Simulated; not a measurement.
# The antisite P_Sn in SnP2O7 (P-1) at charge +1

Wanted: the geometry of P_Sn at charge +1 in SnP2O7 (P-1), and the states that it brings. We take a cell of 80 host atoms with 1 Sn taken out and 1 P put in.

Method: plane-wave PAW DFT, PBEsol; relaxation and single points of a defect supercell at fixed charge in a uniform background.

## Step 1: The structure

The cell holds 80 atoms: 7 Sn, 17 P and 56 O. Its edges and angles: a = 13.590 Å, b = 10.078 Å, c = 10.063 Å, α = 119.1°, β = 111.6°, γ = 89.7°. It derives from SnP2O7 (space group P-1). Nearest the centre at fractional (0.527, 0.512, 0.772): P8 at 0.00 Å, O61 at 2.03 Å, O76 at 2.03 Å, O47 at 2.04 Å, O34 at 2.04 Å, O53 at 2.04 Å, O80 at 2.04 Å, P12 at 3.28 Å. The cell carries charge +1.

Known beforehand: the electronic dielectric constant, (2.80, 2.77, 2.75), and the static one, principal values (6.08, 6.10, 6.49), from a response run on this crystal (DFPT, PBEsol) at that run's own cell.

The cell's shortest repeat is 10.1 Å.

## Step 2: Relaxing the atoms, PBEsol

Each atom starts 0.05 Å or so off its site in a random direction. Forces are taken at one point at (¼, ¼, ¼). The cell holds 1 electron fewer than the neutral one, with a uniform background that keeps it neutral on the whole.

The input, qp1.relax/input.yaml:

```yaml
crystal:
  lattice:
    - [-4.79405596, 9.90479183, 7.97434324]
    - [5.1340544, -3.74162659, 7.82332992]
    - [5.06851155, 3.70418079, -7.86518711]
  atoms:
    - { symbol: Sn, position: [0.47326112, 0.48770827, 0.22837775] }
    - { symbol: Sn, position: [0.47326112, 0.98770827, 0.72837775] }
    - { symbol: Sn, position: [0.97326112, 0.48770827, 0.72837775] }
    - { symbol: Sn, position: [0.97326112, 0.98770827, 0.22837775] }
    - { symbol: Sn, position: [0.02673888, 0.01229173, 0.77162225] }
    - { symbol: Sn, position: [0.02673888, 0.51229173, 0.27162225] }
    - { symbol: Sn, position: [0.52673888, 0.01229173, 0.27162225] }
    - { symbol: Sn, position: [0.52673888, 0.51229173, 0.77162225] }
    - { symbol: P, position: [0.1388048, 0.20587547, 0.18276217] }
    - { symbol: P, position: [0.1388048, 0.70587547, 0.68276217] }
    - { symbol: P, position: [0.6388048, 0.20587547, 0.68276217] }
    - { symbol: P, position: [0.6388048, 0.70587547, 0.18276217] }
    - { symbol: P, position: [0.38167676, 0.29539679, 0.36116541] }
    - { symbol: P, position: [0.38167676, 0.79539679, 0.86116541] }
    - { symbol: P, position: [0.88167676, 0.29539679, 0.86116541] }
    - { symbol: P, position: [0.88167676, 0.79539679, 0.36116541] }
    - { symbol: P, position: [0.11832324, 0.20460321, 0.63883459] }
    - { symbol: P, position: [0.11832324, 0.70460321, 0.13883459] }
    - { symbol: P, position: [0.61832324, 0.20460321, 0.13883459] }
    - { symbol: P, position: [0.61832324, 0.70460321, 0.63883459] }
    - { symbol: P, position: [0.3611952, 0.29412453, 0.81723783] }
    - { symbol: P, position: [0.3611952, 0.79412453, 0.31723783] }
    - { symbol: P, position: [0.8611952, 0.29412453, 0.31723783] }
    - { symbol: P, position: [0.8611952, 0.79412453, 0.81723783] }
    - { symbol: O, position: [0.38244246, 0.32553944, 0.2267185] }
    - { symbol: O, position: [0.38244246, 0.82553944, 0.7267185] }
    - { symbol: O, position: [0.88244246, 0.32553944, 0.7267185] }
    - { symbol: O, position: [0.88244246, 0.82553944, 0.2267185] }
    - { symbol: O, position: [0.36769669, 0.41585499, 0.98953469] }
    - { symbol: O, position: [0.36769669, 0.91585499, 0.48953469] }
    - { symbol: O, position: [0.86769669, 0.41585499, 0.48953469] }
    - { symbol: O, position: [0.86769669, 0.91585499, 0.98953469] }
    - { symbol: O, position: [0.43911721, 0.16736697, 0.36824172] }
    - { symbol: O, position: [0.43911721, 0.66736697, 0.86824172] }
    - { symbol: O, position: [0.93911721, 0.16736697, 0.86824172] }
    - { symbol: O, position: [0.93911721, 0.66736697, 0.36824172] }
    - { symbol: O, position: [0.25897845, 0.23072713, 0.31210737] }
    - { symbol: O, position: [0.25897845, 0.73072713, 0.81210737] }
    - { symbol: O, position: [0.75897845, 0.23072713, 0.81210737] }
    - { symbol: O, position: [0.75897845, 0.73072713, 0.31210737] }
    - { symbol: O, position: [0.06917027, 0.15175757, 0.2422169] }
    - { symbol: O, position: [0.06917027, 0.65175757, 0.7422169] }
    - { symbol: O, position: [0.56917027, 0.15175757, 0.7422169] }
    - { symbol: O, position: [0.56917027, 0.65175757, 0.2422169] }
    - { symbol: O, position: [0.1225848, 0.36178718, 0.19702219] }
    - { symbol: O, position: [0.1225848, 0.86178718, 0.69702219] }
    - { symbol: O, position: [0.6225848, 0.36178718, 0.69702219] }
    - { symbol: O, position: [0.6225848, 0.86178718, 0.19702219] }
    - { symbol: O, position: [0.08003706, 0.05585704, 0.46661837] }
    - { symbol: O, position: [0.08003706, 0.55585704, 0.96661837] }
    - { symbol: O, position: [0.58003706, 0.05585704, 0.96661837] }
    - { symbol: O, position: [0.58003706, 0.55585704, 0.46661837] }
    - { symbol: O, position: [0.41996294, 0.44414296, 0.53338163] }
    - { symbol: O, position: [0.41996294, 0.94414296, 0.03338163] }
    - { symbol: O, position: [0.91996294, 0.44414296, 0.03338163] }
    - { symbol: O, position: [0.91996294, 0.94414296, 0.53338163] }
    - { symbol: O, position: [0.3774152, 0.13821282, 0.80297781] }
    - { symbol: O, position: [0.3774152, 0.63821282, 0.30297781] }
    - { symbol: O, position: [0.8774152, 0.13821282, 0.30297781] }
    - { symbol: O, position: [0.8774152, 0.63821282, 0.80297781] }
    - { symbol: O, position: [0.43082973, 0.34824243, 0.7577831] }
    - { symbol: O, position: [0.43082973, 0.84824243, 0.2577831] }
    - { symbol: O, position: [0.93082973, 0.34824243, 0.2577831] }
    - { symbol: O, position: [0.93082973, 0.84824243, 0.7577831] }
    - { symbol: O, position: [0.24102155, 0.26927287, 0.68789263] }
    - { symbol: O, position: [0.24102155, 0.76927287, 0.18789263] }
    - { symbol: O, position: [0.74102155, 0.26927287, 0.18789263] }
    - { symbol: O, position: [0.74102155, 0.76927287, 0.68789263] }
    - { symbol: O, position: [0.06088279, 0.33263303, 0.63175828] }
    - { symbol: O, position: [0.06088279, 0.83263303, 0.13175828] }
    - { symbol: O, position: [0.56088279, 0.33263303, 0.13175828] }
    - { symbol: O, position: [0.56088279, 0.83263303, 0.63175828] }
    - { symbol: O, position: [0.13230331, 0.08414501, 0.01046531] }
    - { symbol: O, position: [0.13230331, 0.58414501, 0.51046531] }
    - { symbol: O, position: [0.63230331, 0.08414501, 0.51046531] }
    - { symbol: O, position: [0.63230331, 0.58414501, 0.01046531] }
    - { symbol: O, position: [0.11755754, 0.17446056, 0.7732815] }
    - { symbol: O, position: [0.11755754, 0.67446056, 0.2732815] }
    - { symbol: O, position: [0.61755754, 0.17446056, 0.2732815] }
    - { symbol: O, position: [0.61755754, 0.67446056, 0.7732815] }
  supercell: [1, 1, 1]
  defects: [{ substitution: { at: 7, symbol: P } }]
total_charge: 1
basis:
  ecutwfc: 420
  xc_grid: 2
hamiltonian:
  xc: pbesol
kpoints:
  mp_grid: { grid: [1, 1, 1], shift: [0.25, 0.25, 0.25] }
scf:
  occupations: { method: fixed }
  max_iter: 60
output:
  forces: true
  charged_corrections:
    epsilon: [2.8, 2.77, 2.75]
    static_epsilon: [[6.3, 0.2, -0.02], [0.2, 6.28, -0.03], [-0.02, -0.03, 6.1]]
relax:
  f_tol: 0.02
  max_steps: 80
  random_displacement: { amplitude: 0.05, seed: 9393 }
checkpoint:
  write: "../qp1.relax.run"
  compress: false
  write_wavefunctions: true
  write_every: 100000
```

The run is started by

```
dft run input.yaml --threads 4 --pin off --max-ram 7536MiB --backend cpu --events-out ev --progress --plain --runs-dir out
```

Numbers of over 12 decimals in the logs are rounded to 6 here.

The program printed:

```text
[... repeated set-up lines and file paths are left out, and long positions are rounded to six places ...]
Engine: dft, x86_64-unknown-linux-gnu
Pseudopotentials: kind: paw
Pseudopotential: Sn, paw, valence charge 14, recommended cutoff 420 eV (normal), Sn.paw
Pseudopotential: P, paw, valence charge 5, recommended cutoff 420 eV (normal), P.paw
Pseudopotential: O, paw, valence charge 6, recommended cutoff 420 eV (normal), O.paw
Functional definition: PBEsol
  exchange = pbesol_x
  correlation = pbesol_c
Crystal: 80 atoms, lattice volume = 1093.435 Å³
Basis set: ecut = 420 eV, 21345 PW (Γ), exchange–correlation on 192×144×144 points (8 copies of the dense FFT grid, shifted against one another)
Bands: 339, of which v1, the nominal top of the filled ones, is band 259 counted from 1 (258 counted from 0)
Symmetry: 1 space group operations
k-points: 1
Non-local potential: Sn, projectors of the file, l = 0: 2, l = 1: 2, l = 2: 2, l = 3: 2
Non-local potential: P, projectors of the file, l = 0: 2, l = 1: 2, l = 2: 2
Non-local potential: O, projectors of the file, l = 0: 2, l = 1: 2, l = 2: 1
PAW form: soft (Blöchl's): semilocal exchange-correlation on the pseudo side does not see the compensation charge
PAW frozen core: Sn, regenerated for the run's functional, and the local potential with it (the file was generated under x = pbe(κ = 0.804, μ = 0.219515), c = pbe(β = 0.066725))
PAW frozen core: P, regenerated for the run's functional, and the local potential with it (the file was generated under x = pbe(κ = 0.804, μ = 0.219515), c = pbe(β = 0.066725))
PAW frozen core: O, regenerated for the run's functional, and the local potential with it (the file was generated under x = pbe(κ = 0.804, μ = 0.219515), c = pbe(β = 0.066725))
PAW one-centre angular grid: Sn, 590 points (default); XC on 64 Gauss nodes
PAW one-centre angular grid: P, 110 points (default); XC on 64 Gauss nodes
PAW one-centre angular grid: O, 110 points (default); XC on 64 Gauss nodes
Initial density: superposition of atomic densities (neutral atoms scaled as one to the charged cell's electrons: chi_scale 0, normalization atom), corrected by the library's trained network
Initial wavefunctions: pseudopotential atomic-orbital guess
Functional: x = pbesol(κ = 0.804, μ = 0.123457), c = pbesol(β = 0.046)
SCF iter   1: F=—  HF=-85660.642231 eV  |F-HF|=—  |Δ(HF+E_count)|=         —  Δρ=1.49e-2  dr2=5.69e0  ethr=1.77e-3  ⟨swp⟩=6.0  Hψ=1239  notcnv=0  defer=76
preconditioner: auto → Resta (q_TF=auto, 2.409 Å⁻¹)  ε∞=3.0  [insulator: Δε(μ)=1.547 eV  Ē_g=17.928 eV  n_scr=266 (ndim 8)  ℏωp=25.6 eV  f_vac=0.205  ε∞_Penn≈3.0]
SCF iter   2: F=—  HF=-85659.178837 eV  |F-HF|=—  |Δ(HF+E_count)|=    1.46e0  Δρ=6.59e-3  dr2=5.70e-1  ethr=1.10e-3  ⟨swp⟩=4.0  Hψ=528  notcnv=0  defer=75
SCF iter   3: F=—  HF=-85659.014564 eV  |F-HF|=—  |Δ(HF+E_count)|=   1.64e-1  Δρ=2.72e-3  dr2=1.01e-1  ethr=1.10e-4  ⟨swp⟩=5.0  Hψ=829  notcnv=0  defer=78
SCF iter   4: F=—  HF=-85658.988260 eV  |F-HF|=—  |Δ(HF+E_count)|=   2.63e-2  Δρ=1.93e-3  dr2=5.02e-2  ethr=1.96e-5  ⟨swp⟩=3.0  Hψ=472  notcnv=0  defer=78
SCF iter   5: F=—  HF=-85658.993962 eV  |F-HF|=—  |Δ(HF+E_count)|=   5.70e-3  Δρ=1.94e-3  dr2=7.08e-2  ethr=9.70e-6  ⟨swp⟩=3.0  Hψ=470  notcnv=0  defer=78
SCF iter   6: F=—  HF=-85658.987234 eV  |F-HF|=—  |Δ(HF+E_count)|=   6.73e-3  Δρ=1.19e-3  dr2=3.34e-2  ethr=9.70e-6  ⟨swp⟩=2.0  Hψ=348  notcnv=0  defer=78
SCF iter   7: F=—  HF=-85658.983082 eV  |F-HF|=—  |Δ(HF+E_count)|=   4.15e-3  Δρ=5.23e-4  dr2=6.00e-3  ethr=6.45e-6  ⟨swp⟩=3.0  Hψ=304  notcnv=0  defer=78
SCF iter   8: F=—  HF=-85658.982904 eV  |F-HF|=—  |Δ(HF+E_count)|=   1.79e-4  Δρ=2.26e-4  dr2=9.92e-4  ethr=1.16e-6  ⟨swp⟩=2.0  Hψ=454  notcnv=0  defer=78
SCF iter   9: F=—  HF=-85658.982836 eV  |F-HF|=—  |Δ(HF+E_count)|=   6.73e-5  Δρ=6.50e-5  dr2=8.52e-5  ethr=1.92e-7  ⟨swp⟩=2.0  Hψ=384  notcnv=0  defer=78
SCF iter  10: F=-85658.982838 eV  HF=-85658.982839 eV  |F-HF|=9.19e-7  |Δ(HF+E_count)|=   2.29e-6  Δρ=2.55e-5  dr2=9.08e-6  ethr=1.93e-9  ⟨swp⟩=4.0  Hψ=1171  notcnv=0
SCF 1 converged in 10 iterations: F = -85658.982838 eV  dr2 = 9.08e-6
  greatest PAW one-centre occupation: 0.997 electrons in one spin orbital (limit 2), on the Sn atom at site 6 (counted from 0), in its partial waves of l = 2
relax step   1: F+E_penalty+E_count = -85658.98283761 eV  Δ(F+E_penalty+E_count) = +0.000e0 eV  max|allowed force component| = 5.357e0 eV/Å  Δτ_max = 0.0000 Å  (10 SCF iters, dr2 threshold 1.00e-5 eV, accepted)
[... the SCF cycles and remarks between the steps are left out from here to the last step ...]
relax step   2: F+E_penalty+E_count = -85662.46457272 eV  Δ(F+E_penalty+E_count) = -3.482e0 eV  max|allowed force component| = 3.704e0 eV/Å  Δτ_max = 0.1448 Å  (7 SCF iters, dr2 threshold 1.00e-4 eV, accepted)
relax step   3: F+E_penalty+E_count = -85665.09311745 eV  Δ(F+E_penalty+E_count) = -2.629e0 eV  max|allowed force component| = 1.352e0 eV/Å  Δτ_max = 0.1940 Å  (7 SCF iters, dr2 threshold 1.00e-4 eV, accepted)
relax step   4: F+E_penalty+E_count = -85665.78942568 eV  Δ(F+E_penalty+E_count) = -6.963e-1 eV  max|allowed force component| = 8.631e-1 eV/Å  Δτ_max = 0.2000 Å  (7 SCF iters, dr2 threshold 1.00e-4 eV, accepted)
relax step   5: F+E_penalty+E_count = -85665.93793291 eV  Δ(F+E_penalty+E_count) = -1.485e-1 eV  max|allowed force component| = 1.850e-1 eV/Å  Δτ_max = 0.1752 Å  (6 SCF iters, dr2 threshold 9.92e-5 eV, accepted)
relax step   6: F+E_penalty+E_count = -85665.96054126 eV  Δ(F+E_penalty+E_count) = -2.261e-2 eV  max|allowed force component| = 6.128e-2 eV/Å  Δτ_max = 0.0578 Å  (7 SCF iters, dr2 threshold 2.14e-6 eV, accepted)
relax step   7: F+E_penalty+E_count = -85665.96415489 eV  Δ(F+E_penalty+E_count) = -3.614e-3 eV  max|allowed force component| = 3.347e-2 eV/Å  Δτ_max = 0.0521 Å  (8 SCF iters, accepted)
relax step   8: F+E_penalty+E_count = -85665.96593242 eV  Δ(F+E_penalty+E_count) = -1.778e-3 eV  max|allowed force component| = 1.306e-2 eV/Å  Δτ_max = 0.0304 Å  (8 SCF iters, accepted)
relax step   9: F+E_penalty+E_count = -85665.96523687 eV  Δ(F+E_penalty+E_count) = +6.955e-4 eV  max|allowed force component| = 5.927e-2 eV/Å  Δτ_max = 0.0608 Å  (9 SCF iters, rejected (line search))
relax step  10: F+E_penalty+E_count = -85665.96621285 eV  Δ(F+E_penalty+E_count) = -2.804e-4 eV  max|allowed force component| = 1.544e-2 eV/Å  Δτ_max = 0.0126 Å  (8 SCF iters, accepted)
SCF iter   1: F=—  HF=-85665.968600 eV  |F-HF|=—  |Δ(HF+E_count)|=         —  Δρ=1.38e-3  dr2=8.11e-3  ethr=1.55e-5  ⟨swp⟩=6.0  Hψ=681  notcnv=0  defer=78
SCF iter   2: F=—  HF=-85665.966546 eV  |F-HF|=—  |Δ(HF+E_count)|=   2.05e-3  Δρ=6.95e-4  dr2=2.04e-3  ethr=1.57e-6  ⟨swp⟩=2.0  Hψ=597  notcnv=0  defer=78
SCF iter   3: F=—  HF=-85665.966116 eV  |F-HF|=—  |Δ(HF+E_count)|=   4.30e-4  Δρ=1.80e-4  dr2=2.33e-4  ethr=3.93e-7  ⟨swp⟩=2.0  Hψ=519  notcnv=0  defer=78
SCF iter   4: F=—  HF=-85665.966055 eV  |F-HF|=—  |Δ(HF+E_count)|=   6.04e-5  Δρ=5.26e-5  dr2=1.99e-5  ethr=4.51e-8  ⟨swp⟩=3.0  Hψ=554  notcnv=0  defer=78
SCF iter   5: F=—  HF=-85665.966361 eV  |F-HF|=—  |Δ(HF+E_count)|=   3.05e-4  Δρ=1.32e-5  dr2=1.71e-6  ethr=3.84e-9  ⟨swp⟩=2.0  Hψ=489  notcnv=0  defer=75
SCF iter   6: F=—  HF=-85665.966362 eV  |F-HF|=—  |Δ(HF+E_count)|=   1.08e-6  Δρ=6.39e-6  dr2=3.85e-7  ethr=3.31e-10  ⟨swp⟩=3.0  Hψ=534  notcnv=0  defer=75
SCF iter   7: F=-85665.966362 eV  HF=-85665.966362 eV  |F-HF|=4.30e-8  |Δ(HF+E_count)|=   8.04e-8  Δρ=2.29e-6  dr2=5.74e-8  ethr=1.93e-11  ⟨swp⟩=6.0  Hψ=1164  notcnv=0
SCF 11 converged in 7 iterations: F = -85665.966362 eV  dr2 = 5.74e-8
relax step  11: F+E_penalty+E_count = -85665.96636204 eV  Δ(F+E_penalty+E_count) = -1.492e-4 eV  max|allowed force component| = 9.279e-3 eV/Å  Δτ_max = 0.0200 Å  (7 SCF iters, accepted)
NSCF: frozen V_eff on 1 k-points
the band table was solved once a step of the walk had ended and its energy, with any forces and stress, was formed, with the checks that follow a solve (1655 applications of the Hamiltonian). They found nothing against the state; [...]
SCF converged after 7 iterations
Free energy (F): -85665.966362 eV
Harris-Foulkes:  -85665.966362 eV  (|F-HF|=4.30e-8)
Internal energy: -85665.966362 eV  (E = F + TS)
E sigma→0 (E₀):  -85665.966362 eV
Fermi energy:    2.932087 eV
--- Per-component energies (eV) ---
  E_band       = -3126.626027
  E_kinetic    = 12545.107574
  E_local      = -40932.949317  (includes V_loc(G=0)·N_el)
  E_nonlocal   = 3039.175747
  E_hartree    = 16976.160672
  E_xc         = -7756.861407
  E_vxc        = -6933.136013  (∫ρ·V_xc dr)
  E_paw        = -46533.305775  (= ΣΔE_a)
  E_vpaw       = -4797.284679  (= ΣTr[D̂ρ^β])
  E_aug_tail   = 0.140463  (compensation charges beyond the density's cutoff)
  E_ewald      = -23008.187954
  E_core_change = 4.753634  (= ΣΔE_core)
  E_smearing   = -0.000000  (= −TS)
  E_closure    = -0.000000  (closes the sum)
  E_deformation_potential = 11.681826  (in the stress; not in F)
  Σ components = -85665.966362   (vs F -85665.966362, Δ=0.00e0)
--- Forces (eV/Å), atoms counted from 1 ---
  atom   1  Sn    -0.00300912    -0.00252553    -0.00592916
  atom   2  Sn     0.00167770    -0.00133890    -0.00188749
  [... 5 atoms left out ...]
  atom   8  P     -0.00216602     0.00094882    -0.00214445
  [... 2 atoms left out ...]
  atom  11  P      0.00006937     0.00421376    -0.00726381
  atom  12  P      0.00108508     0.00192281    -0.00463195
  [... 7 atoms left out ...]
  atom  20  P     -0.00854855     0.00295812     0.00517809
  [... 13 atoms left out ...]
  atom  34  O     -0.00275317     0.00136619     0.00043131
  [... 12 atoms left out ...]
  atom  47  O      0.00123363    -0.00030266     0.00270386
  [... 5 atoms left out ...]
  atom  53  O      0.00354356     0.00284399     0.00262303
  [... 7 atoms left out ...]
  atom  61  O      0.00054983     0.00205639     0.00349042
  [... 14 atoms left out ...]
  atom  76  O      0.00471117    -0.00022946     0.00111020
  [... 3 atoms left out ...]
  atom  80  O      0.00349546    -0.00032099     0.00117664
  max |Σ_I F_I| component: 7.01e-5 eV/Å
--- Charged-cell corrections in eV (Makov–Payne, q = +1.000 e, ε = [[6.300, 0.200, -0.020], [0.200, 6.280, -0.030], [-0.020, -0.030, 6.100]]) ---
  F (periodic)     = -85665.966362  (uncorrected; the corrections below are reported, never added to it)
  E_corr1          = +0.313236  (monopole, q²α_M/2ε̄L, of the cell on which ε is isotropic)
  F Makov-Payne    = -85665.653126  (F + E_corr1; no measured alignment; for a localised charge, not one spread in a band: unchecked)
  no potential alignment in this run, which stands beside a crystal: run the host's input off dft write-host-input, and read the two finished runs by dft place-levels (neither reads a slab, a wire or a sheet, whose cell leaves a vacuum)
--- Band table (eV) ---
  k-point 0: bands = ["-18.5527", "-18.1564", "-18.1537", "-18.1457", [... 331 left out ...] "14.0960", "14.1614", "14.2399", "14.2940"]
--- Relaxed structure (11 steps of the walk, 10 accepted, 0 SCFs on fresh bases) ---
  F+E_penalty+E_count = -85665.96636204 eV   max|allowed force component| = 9.279e-3 eV/Å
  atoms:
    - { symbol: Sn, position: [0.482020, 0.490765, 0.238235] }
    - { symbol: Sn, position: [0.475675, 0.988020, 0.733001] }
    [... 5 atoms left out ...]
    - { symbol: P, position: [0.507085, 0.501207, 0.759603] }
    [... 2 atoms left out ...]
    - { symbol: P, position: [0.630889, 0.228174, 0.691027] }
    - { symbol: P, position: [0.632788, 0.691780, 0.158080] }
    [... 7 atoms left out ...]
    - { symbol: P, position: [0.608956, 0.688310, 0.651416] }
    [... 13 atoms left out ...]
    - { symbol: O, position: [0.425145, 0.626381, 0.823677] }
    [... 12 atoms left out ...]
    - { symbol: O, position: [0.590406, 0.377811, 0.700001] }
    [... 5 atoms left out ...]
    - { symbol: O, position: [0.421952, 0.434357, 0.551535] }
    [... 7 atoms left out ...]
    - { symbol: O, position: [0.430266, 0.360381, 0.750813] }
    [... 14 atoms left out ...]
    - { symbol: O, position: [0.593758, 0.568873, -0.033455] }
    [... 3 atoms left out ...]
    - { symbol: O, position: [0.583885, 0.641579, 0.765548] }
```

Wall time 4.6 min (4 threads of AMD EPYC 7R32 (Zen 2), shared host); peak memory 2.3 GiB.

The steps of the relaxation:

```
step  energy less that of the first step (eV)  largest force component (eV/Å)
   1                                   0.0000                          5.3566
   2                                  -3.4817                          3.7043
   3                                  -6.1103                          1.3518
   4                                  -6.8066                          0.8631
   5                                  -6.9551                          0.1850
   6                                  -6.9777                          0.0613
   7                                  -6.9813                          0.0335
   8                                  -6.9831                          0.0131
   9                                  -6.9824                          0.0593
  10                                  -6.9834                          0.0154
  11                                  -6.9835                          0.0093
```

Relaxation step 9 was tried and not accepted.

The atoms that moved most (Å, from the sites as typed, ahead of the random displacement, the mean shift of all atoms taken out):

```
atom      dx      dy      dz  length
 O40  -0.557  -0.135   0.202   0.608
 O68   0.225   0.143  -0.536   0.599
 O39   0.401  -0.225   0.263   0.529
 O80  -0.045  -0.244  -0.461   0.523
 O76  -0.115  -0.492  -0.077   0.511
 O47   0.253  -0.372  -0.150   0.475
 O34  -0.368  -0.155  -0.077   0.406
 O35  -0.072  -0.321  -0.127   0.353
```

The largest force component ends at 0.0093 eV/Å, within the tolerance of 0.02 eV/Å. The energy fell by 6.98 eV, counted from the randomly displaced start.

Neighbours of P8 at the end:

```
atom  distance (Å)
 O61         1.714
 O47         1.717
 O34         1.723
 O80         1.727
 O76         1.735
 O53         1.740
 P20         3.129
 P11         3.136
 P13         3.148
 P21         3.180
 P14         3.183
 P12         3.191
```

(Continued in part 2 of 2.)

[Logs are printed without paths, hosts, clocks, repeated set-up lines and the standing remarks that a program may print on its own settings, such as how far it seeks lower states.]

[Hosts, paths, dates, database ids (printed as entryN), source tags and the programs' standing remarks are cut or masked in the printed files.]

[A defect's name tells the site on which it was built; relaxed atoms can leave that site.]

[For some hosts the program warned that the k-mesh of the response run may be too coarse for force constants and the static dielectric constant; such warnings are not shown here.]
